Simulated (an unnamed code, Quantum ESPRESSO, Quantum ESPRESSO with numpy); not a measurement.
## BN: Seebeck coefficient, 300 K against p-type doping, fitted and tested on a withheld row

System: BN, 1 B and 1 N in the cell, space group R3m. Cell as run: a = 3.527, b = 3.527, c = 3.527 Å, angles 41.3, 41.3, 41.3°, 2 atoms.

Method: DFT LDA, scalar-relativistic, plane waves, PseudoDojo norm-conserving pseudopotentials (Quantum ESPRESSO 7.5 and the unnamed code). Semilocal functionals usually give gaps that are too small, and light masses that are too light along with them.

Boltzmann transport in rigid bands with a constant relaxation time, without phonon drag. Mean of the diagonal.

Results; the value marked ? is withheld:

```
p-type doping (cm⁻³)  Seebeck coefficient, 300 K (μV/K)
            1.000e17                              890.4
            1.000e18                              692.0
            3.000e18                              597.3
            1.000e19                                  ?
            3.000e19                              399.2
            1.000e20                              296.1
            3.000e20                              203.2
            1.000e21                              107.6
```

What Seebeck coefficient, 300 K should the row at p-type doping = 1.000e19 cm⁻³ hold? Fit a suitable law to the other rows.

**Law.** For a non-degenerate semiconductor the Seebeck coefficient moves by (k/e) ln 10 = 198 μV/K for each decade of carriers, a straight line in log10 n. Only rows with |S| over 200 μV/K (a picked bound, near the onset of degeneracy) and past any maximum of |S| are used. In symbols, S = c0 + c1 log10 n, with Seebeck coefficient, 300 K in μV/K.

**Fit.** Least squares on 6 rows: the means are 18.9052 for log10 n and 513.033 for the value; the sums about the means are Sxx = 8.62863 and Sxy = -1706.63. So c1 = Sxy/Sxx = -197.787 and c0 = 513.033 − c1 × 18.9052 = 4252.22.

```
p-type doping (cm⁻³)  log10 n  computed     fit  computed − fit
            1.000e17       17     890.4  889.84            0.56
            1.000e18       18     692.0  692.05           -0.05
            3.000e18   18.477     597.3  597.71           -0.41
            3.000e19   19.477     399.2  399.92           -0.72
            1.000e20       20     296.1  296.48           -0.38
            3.000e20   20.477     203.2  202.14            1.06
```

The slope is -198 μV/K a decade, 100 % of the non-degenerate 198.

**Prediction.** At p-type doping = 1.000e19 cm⁻³, log10 n = 19, so the law predicts 494.27 μV/K. The computed value is 493.7 μV/K, 0.57 below the prediction (0.1 % of it). The row lies between fitted rows, so this is an interpolation. The miss is about equal to the rms residual of the fit, 0.62.

Measured cost of this study's runs, whether or not they are used above (Quantum ESPRESSO's pw.x, LDA, BN, 2 atoms, cutoff 84 Ry), all on 4 MPI ranks of Arm Neoverse V1, shared host:

| run | k-mesh | dense mesh | runs | wall time |
| --- | --- | --- | --- | --- |
| SCF | 9×9×9 | – | 2 | 9 to 9.2 s each |
| cell relaxation | 9×9×9 | – | 1 | 91 s |
| states at fixed density | 12×12×12 | 12×12×12 | 1 | 13 s |
| bands at fixed density | – | – | 4 | 2.1 to 8 s each |

Each time is that of one step. Some steps read the files of earlier runs, which need not all be listed here.

[Launcher and loader lines and one remark on files are left out of these logs.]

[Logs are printed without paths, hosts, clocks, repeated set-up lines and the standing remarks that a program may print on its own settings, such as how far it seeks lower states.]

[Hosts, paths, dates, database ids (printed as entryN), source tags and the programs' standing remarks are cut or masked in the printed files.]
